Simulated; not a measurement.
**Charge state +1 of Pb_Si in Si3N4 (P6_3/m)**

Wanted: the geometry of Pb_Si at charge +1 in Si3N4 (P6_3/m), and the states that it brings. We take a cell of 126 host atoms with 1 Si taken out and 1 Pb put in.

Main program and level: unnamed code; plane-wave PAW DFT, PBEsol; relaxation and single points of a defect supercell at fixed charge in a uniform background.

### 1. The structure

The cell holds 126 atoms: 53 Si, 72 N and 1 Pb. Cell: a = 13.206 Å, b = 13.206 Å, c = 8.731 Å, α = 90.0°, β = 90.0°, γ = 120.0°. It derives from Si3N4 (space group P6_3/m). Nearest the centre at fractional (0.353, 0.473, 0.583): Pb44 at 0.00 Å, N62 at 1.73 Å, N113 at 1.74 Å, N71 at 1.74 Å, N67 at 1.74 Å, Si86 at 2.91 Å, Si2 at 2.91 Å, Si56 at 3.00 Å. The cell carries charge +1.

The host's dielectric constants go in as inputs: (4.29, 4.29, 4.37) for the electrons alone, (8.29, 8.29, 8.25) with the ions, from a response run on this crystal (DFPT, PBEsol) at that run's own cell.

The cell's shortest repeat is 8.7 Å.

The total moment is held at 3 μB.

### 2. Relaxing the atoms, PBEsol

Random displacements of about 0.05 Å break the site symmetry at the start, so that the relaxation can reach a distorted minimum if there is one. Forces are taken at one point at (¼, ¼, ¼). The cell holds 1 electron fewer than the neutral one, with a uniform background that keeps it neutral on the whole. The moment is locked at 3 μB to get this spin state; other moments, where tried, are runs of their own.

File qp1_M3.relax/input.yaml:

```yaml
crystal:
  lattice:
    - [11.43668588, 6.60297367, 0.0]
    - [-11.43668588, 6.60297367, 0.0]
    - [0.0, 0.0, 8.73076733]
  atoms:
    - { symbol: Si, position: [0.01950046, 0.80655545, 0.25] }
    - { symbol: Si, position: [0.3528338, 0.47322211, 0.25] }
    - { symbol: Si, position: [0.68616713, 0.13988878, 0.25] }
    - { symbol: Si, position: [0.21294502, 0.01950046, 0.08333333] }
    - { symbol: Si, position: [0.54627835, 0.68616713, 0.08333333] }
    - { symbol: Si, position: [0.87961168, 0.3528338, 0.08333333] }
    - { symbol: Si, position: [0.13988878, 0.45372165, 0.08333333] }
    - { symbol: Si, position: [0.47322211, 0.12038832, 0.08333333] }
    - { symbol: Si, position: [0.80655545, 0.78705498, 0.08333333] }
    - { symbol: Si, position: [0.19344455, 0.21294502, 0.25] }
    - { symbol: Si, position: [0.52677789, 0.87961168, 0.25] }
    - { symbol: Si, position: [0.86011122, 0.54627835, 0.25] }
    - { symbol: Si, position: [0.12038832, 0.6471662, 0.25] }
    - { symbol: Si, position: [0.45372165, 0.31383287, 0.25] }
    - { symbol: Si, position: [0.78705498, 0.98049954, 0.25] }
    - { symbol: Si, position: [0.31383287, 0.86011122, 0.08333333] }
    - { symbol: Si, position: [0.6471662, 0.52677789, 0.08333333] }
    - { symbol: Si, position: [0.98049954, 0.19344455, 0.08333333] }
    - { symbol: "N", position: [0.0, 0.66666667, 0.25] }
    - { symbol: "N", position: [0.33333333, 0.33333333, 0.25] }
    - { symbol: "N", position: [0.66666667, 0.0, 0.25] }
    - { symbol: "N", position: [0.0, 0.33333333, 0.08333333] }
    - { symbol: "N", position: [0.33333333, 0.0, 0.08333333] }
    - { symbol: "N", position: [0.66666667, 0.66666667, 0.08333333] }
    - { symbol: "N", position: [0.21345843, 0.45653274, 0.25] }
    - { symbol: "N", position: [0.54679176, 0.12319941, 0.25] }
    - { symbol: "N", position: [0.8801251, 0.78986608, 0.25] }
    - { symbol: "N", position: [0.09025902, 0.8801251, 0.08333333] }
    - { symbol: "N", position: [0.42359235, 0.54679176, 0.08333333] }
    - { symbol: "N", position: [0.75692569, 0.21345843, 0.08333333] }
    - { symbol: "N", position: [0.12319941, 0.57640765, 0.08333333] }
    - { symbol: "N", position: [0.45653274, 0.24307431, 0.08333333] }
    - { symbol: "N", position: [0.78986608, 0.90974098, 0.08333333] }
    - { symbol: "N", position: [0.21013392, 0.09025902, 0.25] }
    - { symbol: "N", position: [0.54346726, 0.75692569, 0.25] }
    - { symbol: "N", position: [0.87680059, 0.42359235, 0.25] }
    - { symbol: "N", position: [0.1198749, 0.21013392, 0.08333333] }
    - { symbol: "N", position: [0.45320824, 0.87680059, 0.08333333] }
    - { symbol: "N", position: [0.78654157, 0.54346726, 0.08333333] }
    - { symbol: "N", position: [0.24307431, 0.78654157, 0.25] }
    - { symbol: "N", position: [0.57640765, 0.45320824, 0.25] }
    - { symbol: "N", position: [0.90974098, 0.1198749, 0.25] }
    - { symbol: Si, position: [0.01950046, 0.80655545, 0.58333333] }
    - { symbol: Pb, position: [0.3528338, 0.47322211, 0.58333333] }
    - { symbol: Si, position: [0.68616713, 0.13988878, 0.58333333] }
    - { symbol: Si, position: [0.21294502, 0.01950046, 0.41666667] }
    - { symbol: Si, position: [0.54627835, 0.68616713, 0.41666667] }
    - { symbol: Si, position: [0.87961168, 0.3528338, 0.41666667] }
    - { symbol: Si, position: [0.13988878, 0.45372165, 0.41666667] }
    - { symbol: Si, position: [0.47322211, 0.12038832, 0.41666667] }
    - { symbol: Si, position: [0.80655545, 0.78705498, 0.41666667] }
    - { symbol: Si, position: [0.19344455, 0.21294502, 0.58333333] }
    - { symbol: Si, position: [0.52677789, 0.87961168, 0.58333333] }
    - { symbol: Si, position: [0.86011122, 0.54627835, 0.58333333] }
    - { symbol: Si, position: [0.12038832, 0.6471662, 0.58333333] }
    - { symbol: Si, position: [0.45372165, 0.31383287, 0.58333333] }
    - { symbol: Si, position: [0.78705498, 0.98049954, 0.58333333] }
    - { symbol: Si, position: [0.31383287, 0.86011122, 0.41666667] }
    - { symbol: Si, position: [0.6471662, 0.52677789, 0.41666667] }
    - { symbol: Si, position: [0.98049954, 0.19344455, 0.41666667] }
    - { symbol: "N", position: [0.0, 0.66666667, 0.58333333] }
    - { symbol: "N", position: [0.33333333, 0.33333333, 0.58333333] }
    - { symbol: "N", position: [0.66666667, 0.0, 0.58333333] }
    - { symbol: "N", position: [0.0, 0.33333333, 0.41666667] }
    - { symbol: "N", position: [0.33333333, 0.0, 0.41666667] }
    - { symbol: "N", position: [0.66666667, 0.66666667, 0.41666667] }
    - { symbol: "N", position: [0.21345843, 0.45653274, 0.58333333] }
    - { symbol: "N", position: [0.54679176, 0.12319941, 0.58333333] }
    - { symbol: "N", position: [0.8801251, 0.78986608, 0.58333333] }
    - { symbol: "N", position: [0.09025902, 0.8801251, 0.41666667] }
    - { symbol: "N", position: [0.42359235, 0.54679176, 0.41666667] }
    - { symbol: "N", position: [0.75692569, 0.21345843, 0.41666667] }
    - { symbol: "N", position: [0.12319941, 0.57640765, 0.41666667] }
    - { symbol: "N", position: [0.45653274, 0.24307431, 0.41666667] }
    - { symbol: "N", position: [0.78986608, 0.90974098, 0.41666667] }
    - { symbol: "N", position: [0.21013392, 0.09025902, 0.58333333] }
    - { symbol: "N", position: [0.54346726, 0.75692569, 0.58333333] }
    - { symbol: "N", position: [0.87680059, 0.42359235, 0.58333333] }
    - { symbol: "N", position: [0.1198749, 0.21013392, 0.41666667] }
    - { symbol: "N", position: [0.45320824, 0.87680059, 0.41666667] }
    - { symbol: "N", position: [0.78654157, 0.54346726, 0.41666667] }
    - { symbol: "N", position: [0.24307431, 0.78654157, 0.58333333] }
    - { symbol: "N", position: [0.57640765, 0.45320824, 0.58333333] }
    - { symbol: "N", position: [0.90974098, 0.1198749, 0.58333333] }
    - { symbol: Si, position: [0.01950046, 0.80655545, 0.91666667] }
    - { symbol: Si, position: [0.3528338, 0.47322211, 0.91666667] }
    - { symbol: Si, position: [0.68616713, 0.13988878, 0.91666667] }
    - { symbol: Si, position: [0.21294502, 0.01950046, 0.75] }
    - { symbol: Si, position: [0.54627835, 0.68616713, 0.75] }
    - { symbol: Si, position: [0.87961168, 0.3528338, 0.75] }
    - { symbol: Si, position: [0.13988878, 0.45372165, 0.75] }
    - { symbol: Si, position: [0.47322211, 0.12038832, 0.75] }
    - { symbol: Si, position: [0.80655545, 0.78705498, 0.75] }
    - { symbol: Si, position: [0.19344455, 0.21294502, 0.91666667] }
    - { symbol: Si, position: [0.52677789, 0.87961168, 0.91666667] }
    - { symbol: Si, position: [0.86011122, 0.54627835, 0.91666667] }
    - { symbol: Si, position: [0.12038832, 0.6471662, 0.91666667] }
    - { symbol: Si, position: [0.45372165, 0.31383287, 0.91666667] }
    - { symbol: Si, position: [0.78705498, 0.98049954, 0.91666667] }
    - { symbol: Si, position: [0.31383287, 0.86011122, 0.75] }
    - { symbol: Si, position: [0.6471662, 0.52677789, 0.75] }
    - { symbol: Si, position: [0.98049954, 0.19344455, 0.75] }
    - { symbol: "N", position: [0.0, 0.66666667, 0.91666667] }
    - { symbol: "N", position: [0.33333333, 0.33333333, 0.91666667] }
    - { symbol: "N", position: [0.66666667, 0.0, 0.91666667] }
    - { symbol: "N", position: [0.0, 0.33333333, 0.75] }
    - { symbol: "N", position: [0.33333333, 0.0, 0.75] }
    - { symbol: "N", position: [0.66666667, 0.66666667, 0.75] }
    - { symbol: "N", position: [0.21345843, 0.45653274, 0.91666667] }
    - { symbol: "N", position: [0.54679176, 0.12319941, 0.91666667] }
    - { symbol: "N", position: [0.8801251, 0.78986608, 0.91666667] }
    - { symbol: "N", position: [0.09025902, 0.8801251, 0.75] }
    - { symbol: "N", position: [0.42359235, 0.54679176, 0.75] }
    - { symbol: "N", position: [0.75692569, 0.21345843, 0.75] }
    - { symbol: "N", position: [0.12319941, 0.57640765, 0.75] }
    - { symbol: "N", position: [0.45653274, 0.24307431, 0.75] }
    - { symbol: "N", position: [0.78986608, 0.90974098, 0.75] }
    - { symbol: "N", position: [0.21013392, 0.09025902, 0.91666667] }
    - { symbol: "N", position: [0.54346726, 0.75692569, 0.91666667] }
    - { symbol: "N", position: [0.87680059, 0.42359235, 0.91666667] }
    - { symbol: "N", position: [0.1198749, 0.21013392, 0.75] }
    - { symbol: "N", position: [0.45320824, 0.87680059, 0.75] }
    - { symbol: "N", position: [0.78654157, 0.54346726, 0.75] }
    - { symbol: "N", position: [0.24307431, 0.78654157, 0.91666667] }
    - { symbol: "N", position: [0.57640765, 0.45320824, 0.91666667] }
    - { symbol: "N", position: [0.90974098, 0.1198749, 0.91666667] }
  host:
    repeats: [1, 1, 3]
    atoms:
      - { symbol: Si, position: [0.01950046, 0.80655545, 0.75] }
      - { symbol: Si, position: [0.3528338, 0.47322211, 0.75] }
      # ... 40 more atoms of the perfect host
total_charge: 1
basis:
  ecutwfc: 420
  xc_grid: 2
hamiltonian:
  xc: pbesol
  pseudopotentials: { kind: paw, paw: { folder: soft_1 }, xc_functional: pbe }
kpoints:
  mp_grid: { grid: [1, 1, 1], shift: [0.25, 0.25, 0.25] }
magnetization:
  spin_polarized: true
  initial_magnetization: 3
  spin_locking: { lock_magnetization: hard }
scf:
  occupations: { method: fixed }
  max_iter: 100
output:
  forces: true
  charged_corrections:
    epsilon: [4.29, 4.29, 4.37]
    static_epsilon: [8.29, 8.29, 8.25]
    defect_position: [0.352834, 0.473222, 0.583333]
relax:
  f_tol: 0.02
  max_steps: 80
  random_displacement: { amplitude: 0.05, seed: 5519 }
checkpoint:
  write: "../qp1_M3.relax.run"
  compress: false
  write_wavefunctions: true
  write_every: 100000
```

Command:

```console
dft run input.yaml --threads 4 --pin off --max-ram 15073MiB --backend cpu --events-out ev --progress --plain --runs-dir out
```

Numbers of over 12 decimals in the logs are rounded to 6 here.

Output:

```text
[... repeated set-up lines and file paths are left out, and long positions are rounded to six places ...]
Engine: dft, x86_64-unknown-linux-gnu
Pseudopotentials: kind: paw
Pseudopotential: Si, paw, valence charge 4, recommended cutoff 420 eV (normal), soft_1/Si.paw
Pseudopotential: N, paw, valence charge 5, recommended cutoff 420 eV (normal), soft_1/N.paw
Pseudopotential: Pb, paw, valence charge 14, recommended cutoff 420 eV (normal), soft_1/Pb.paw
Functional definition: PBEsol
  exchange = pbesol_x
  correlation = pbesol_c
Crystal: 126 atoms, lattice volume = 1318.628 Å³
Basis set: ecut = 420 eV, 25805 PW (Γ), exchange–correlation on 180×180×120 points (8 copies of the dense FFT grid, shifted against one another)
Bands: 420, of which v1, the nominal top of the filled ones, is band 293 counted from 1 (292 counted from 0)
Symmetry: 1 space group operations
k-points: 1
Non-local potential: Si, projectors of the file, l = 0: 2, l = 1: 2, l = 2: 1
Non-local potential: N, projectors of the file, l = 0: 2, l = 1: 2, l = 2: 1
Non-local potential: Pb, projectors of the file, l = 0: 2, l = 1: 2, l = 2: 2, l = 3: 1
PAW form: soft (Blöchl's): semilocal exchange-correlation on the pseudo side does not see the compensation charge
PAW frozen core: Si, regenerated for the run's functional, and the local potential with it (the file was generated under x = pbe(κ = 0.804, μ = 0.219515), c = pbe(β = 0.066725))
PAW frozen core: N, regenerated for the run's functional, and the local potential with it (the file was generated under x = pbe(κ = 0.804, μ = 0.219515), c = pbe(β = 0.066725))
PAW frozen core: Pb, regenerated for the run's functional, and the local potential with it (the file was generated under x = pbe(κ = 0.804, μ = 0.219515), c = pbe(β = 0.066725))
PAW one-centre angular grid: Si, 110 points (default); XC on 64 Gauss nodes
PAW one-centre angular grid: N, 110 points (default); XC on 64 Gauss nodes
PAW one-centre angular grid: Pb, 590 points (default); XC on 64 Gauss nodes
Initial density: superposition of atomic densities (chi_scale 0.1, normalization cell, long waves kept (reshape's long-wave potential 0.19 eV rms))
Starting moments: Σ|m| = 3 μB on 126 of 126 sites
Initial wavefunctions: pseudopotential atomic-orbital guess
Functional: x = pbesol(κ = 0.804, μ = 0.123457), c = pbesol(β = 0.046)
SCF iter   1: F=—  HF=-72182.299300 eV  |F-HF|=—  |Δ(HF+E_count)|=         —  Δρ=7.53e-2 (↑7.53e-2 ↓7.50e-2)  dr2=3.16e2  dr2_m=4.25e-1  M=3.000 μB ∫|m|=3.003 μB  β_m=0.30  ethr=3.10e-3  ⟨swp⟩=7.0  Hψ=3528  notcnv=0  defer=241
preconditioner: auto → Resta (q_TF=auto, 2.383 Å⁻¹)  ε∞=3.5  [insulator: Δε(μ)=0.037 eV  Ē_g=15.522 eV  n_scr=282 (ndim 8)  ℏωp=24.7 eV  f_vac=0.011  ε∞_Penn≈3.5]
spin=Collinear: Resta preconditioning applied to the charge; magnetization (m = ρ↑ − ρ↓) channel mixes plain (no charge-response kernel on spin).
SCF iter   2: F=—  HF=-72107.039607 eV  |F-HF|=—  |Δ(HF+E_count)|=    7.53e1  Δρ=3.87e-2 (↑3.82e-2 ↓3.87e-2)  dr2=7.96e1  dr2_m=1.29e-1  M=3.000 μB ∫|m|=3.015 μB  β_m=0.43  ethr=3.10e-3  ⟨swp⟩=5.0  Hψ=1945  notcnv=0  defer=251
SCF iter   3: F=—  HF=-72086.676679 eV  |F-HF|=—  |Δ(HF+E_count)|=    2.04e1  Δρ=2.10e-2 (↑1.52e-2 ↓2.10e-2)  dr2=1.98e1  dr2_m=4.12e-1  M=3.000 μB ∫|m|=3.053 μB  β_m=0.43  ethr=3.10e-3  ⟨swp⟩=5.0  Hψ=1352  notcnv=0  defer=250
SCF iter   4: F=—  HF=-72084.248740 eV  |F-HF|=—  |Δ(HF+E_count)|=    2.43e0  Δρ=1.08e-2 (↑9.70e-3 ↓1.08e-2)  dr2=3.32e0  dr2_m=4.78e-2  M=3.000 μB ∫|m|=3.074 μB  β_m=0.59  ethr=3.10e-3  ⟨swp⟩=3.5  Hψ=1233  notcnv=0  defer=249
SCF iter   5: F=—  HF=-72084.201563 eV  |F-HF|=—  |Δ(HF+E_count)|=   4.72e-2  Δρ=9.73e-3 (↑3.36e-3 ↓9.73e-3)  dr2=4.56e0  dr2_m=1.87e-1  M=3.000 μB ∫|m|=3.068 μB  β_m=0.43  ethr=5.67e-4  ⟨swp⟩=4.5  Hψ=1485  notcnv=0  defer=250
[...]
Stability checked in part: among states of this total moment the steps that led to this state did not find it unstable. No probe was made; neither looks for a lower state of another moment (fixed_total_moment; see scf.lower_state_search)
Magnetization: 3.0000 μB (294.0000 up, 291.0000 down)
Absolute magnetization: 3.1518 μB (∫|ρ↑−ρ↓|, with the PAW one-centre terms)
Spin contamination: 0.0042 ħ² per cell (⟨S²⟩ above its minimum at these occupations)
Per-site moments (μB) at R_I (Å): [(-8.037666046202054e-5, 0.710916), (0.000244286, 0.686675), (2.878209819728026e-5, 0.708478), [... 123 left out ...]
Free energy (F): -72098.126373 eV
Harris-Foulkes:  -72098.126373 eV  (|F-HF|=4.13e-9)
Internal energy: -72098.126373 eV  (E = F + TS)
E sigma→0 (E₀):  -72098.126373 eV
Fermi energy:    9.353107 (↑ 10.612944, ↓ 8.009187) eV
--- Per-component energies (eV) ---
  E_band       = 495.486268
  E_kinetic    = 12212.411456
  E_local      = -19395.557020  (includes V_loc(G=0)·N_el)
  E_nonlocal   = 3968.830462
  E_hartree    = 6900.327777
  E_xc         = -7518.113157
  E_vxc        = -8216.406237  (∫ρ·V_xc dr)
  E_paw        = -45545.701397  (= ΣΔE_a)
  E_vpaw       = -1874.512252  (= ΣTr[D̂ρ^β])
  E_aug_tail   = 0.064783  (compensation charges beyond the density's cutoff)
  E_ewald      = -22724.147280
  E_core_change = 3.758002  (= ΣΔE_core)
  E_smearing   = -0.000000  (= −TS)
  E_closure    = -0.000000  (closes the sum)
  E_deformation_potential = 16.461707  (in the stress; not in F)
  Σ components = -72098.126373   (vs F -72098.126373, Δ=0.00e0)
--- Forces (eV/Å), atoms counted from 1 ---
  atom   1  Si     0.00035521     0.00048593    -0.00035141
  atom   2  Si    -0.00412293     0.00502641    -0.00336191
  [... 41 atoms left out ...]
  atom  44  Pb     0.00100500    -0.00848719    -0.00302287
  [... 2 atoms left out ...]
  atom  47  Si     0.00065193     0.00003943    -0.00494076
  [... 4 atoms left out ...]
  atom  52  Si    -0.00371782     0.00189942    -0.00048691
  [... 3 atoms left out ...]
  atom  56  Si    -0.00348152     0.00385939     0.00142856
  [... 5 atoms left out ...]
  atom  62  N      0.00503529     0.00575225    -0.00125861
  [... 4 atoms left out ...]
  atom  67  N      0.00247159     0.00664464    -0.00103312
  [... 3 atoms left out ...]
  atom  71  N      0.00413516    -0.00492574     0.00737407
  [... 14 atoms left out ...]
  atom  86  Si    -0.00218957    -0.00029190     0.00141102
  [... 26 atoms left out ...]
  atom 113  N      0.00009722     0.00006427    -0.00090496
  [... 13 atoms left out ...]
  max |Σ_I F_I| component: 7.54e-5 eV/Å
--- Charged-cell corrections in eV (Makov–Payne, q = +1.000 e, ε = [8.290, 8.290, 8.250]) ---
  F (periodic)     = -72098.126373  (uncorrected; the corrections below are reported, never added to it)
  E_corr1          = +0.218289  (monopole, q²α_M/2ε̄L, of the cell on which ε is isotropic)
  F Makov-Payne    = -72097.908083  (F + E_corr1; no measured alignment; for a localised charge, not one spread in a band: unchecked)
  no potential alignment in this run, which stands beside a crystal: run the host's input off dft write-host-input, and read the two finished runs by dft place-levels (neither reads a slab, a wire or a sheet, whose cell leaves a vacuum)
--- Band table (eV) ---
  k-point 0 ↑: bands = ["-9.7409", "-9.5971", "-9.5252", "-9.1119", [... 412 left out ...] "17.3253", "17.3681", "17.3932", "17.4265"]
  k-point 0 ↓: bands = ["-9.7158", "-9.5756", "-9.4851", "-9.0825", [... 412 left out ...] "17.3439", "17.3832", "17.4107", "17.4439"]
--- Relaxed structure (9 steps of the walk, 8 accepted, 0 SCFs on fresh bases) ---
  F+E_penalty+E_count = -72098.12637276 eV   max|allowed force component| = 8.487e-3 eV/Å
  atoms:
    - { symbol: Si, position: [0.019718, 0.806486, 0.248506] }
    - { symbol: Si, position: [0.353296, 0.476905, 0.245986] }
    [... 41 atoms left out ...]
    - { symbol: Pb, position: [0.356744, 0.479962, 0.584042] }
    [... 2 atoms left out ...]
    - { symbol: Si, position: [0.558761, 0.696969, 0.410509] }
    [... 4 atoms left out ...]
    - { symbol: Si, position: [0.185305, 0.199062, 0.583911] }
    [... 3 atoms left out ...]
    - { symbol: Si, position: [0.460488, 0.309178, 0.584163] }
    [... 5 atoms left out ...]
    - { symbol: N, position: [0.329123, 0.303463, 0.584120] }
    [... 4 atoms left out ...]
    - { symbol: N, position: [0.178399, 0.444108, 0.583539] }
    [... 3 atoms left out ...]
    - { symbol: N, position: [0.447518, 0.561022, 0.380102] }
    [... 14 atoms left out ...]
    - { symbol: Si, position: [0.353472, 0.476848, 0.921564] }
    [... 26 atoms left out ...]
    - { symbol: N, position: [0.448832, 0.560510, 0.787885] }
    [... 13 atoms left out ...]
[key lines of the parts left out:]
SCF converged after 9 iterations
```

Elapsed: 8 min, on 4 threads of Intel Xeon Platinum 8559C (Emerald Rapids), shared host; peak memory 5.7 GiB.

Relaxation path:

```tsv
step	energy less that of the first step (eV)	largest force component (eV/Å)
1	0.0000	17.8381
2	-9.0340	6.1677
3	-13.8461	1.8720
4	-14.0759	0.7955
5	-14.2527	0.4623
6	-14.2496	0.2463
7	-14.2774	0.1119
8	-14.2787	0.0590
9	-14.2797	0.0085
```

Relaxation step 6 was tried and not accepted.

The atoms that moved most (Å, from the sites as typed, ahead of the random displacement, the mean shift of all atoms taken out):

```tsv
atom	dx	dy	dz	length
N113	0.134	0.253	0.326	0.434
N71	0.113	0.248	-0.324	0.423
N67	-0.256	-0.318	-0.003	0.408
N62	0.296	-0.229	0.002	0.374
N76	0.025	-0.190	-0.001	0.191
Si89	0.023	0.153	0.060	0.166
Si52	0.068	-0.150	0.001	0.164
Si47	0.022	0.150	-0.058	0.162
```

The largest force component ends at 0.0085 eV/Å, within the tolerance of 0.02 eV/Å. The energy fell by 14.28 eV, counted from the randomly displaced start.

Neighbours of Pb44 at the end:

```tsv
atom	distance (Å)
N71	2.114
N113	2.118
N67	2.158
N62	2.172
Si86	2.947
Si2	2.952
N83	3.066
Si47	3.159
Si89	3.161
Si56	3.171
Si91	3.218
```

(Continued in part 2 of 2.)

[Logs are printed without paths, hosts, clocks, repeated set-up lines and the standing remarks that a program may print on its own settings, such as how far it seeks lower states.]

[Hosts, paths, dates, database ids (printed as entryN), source tags and the programs' standing remarks are cut or masked in the printed files.]

[A defect's name tells the site on which it was built; relaxed atoms can leave that site.]

[For some hosts the program warned that the k-mesh of the response run may be too coarse for force constants and the static dielectric constant; such warnings are not shown here.]
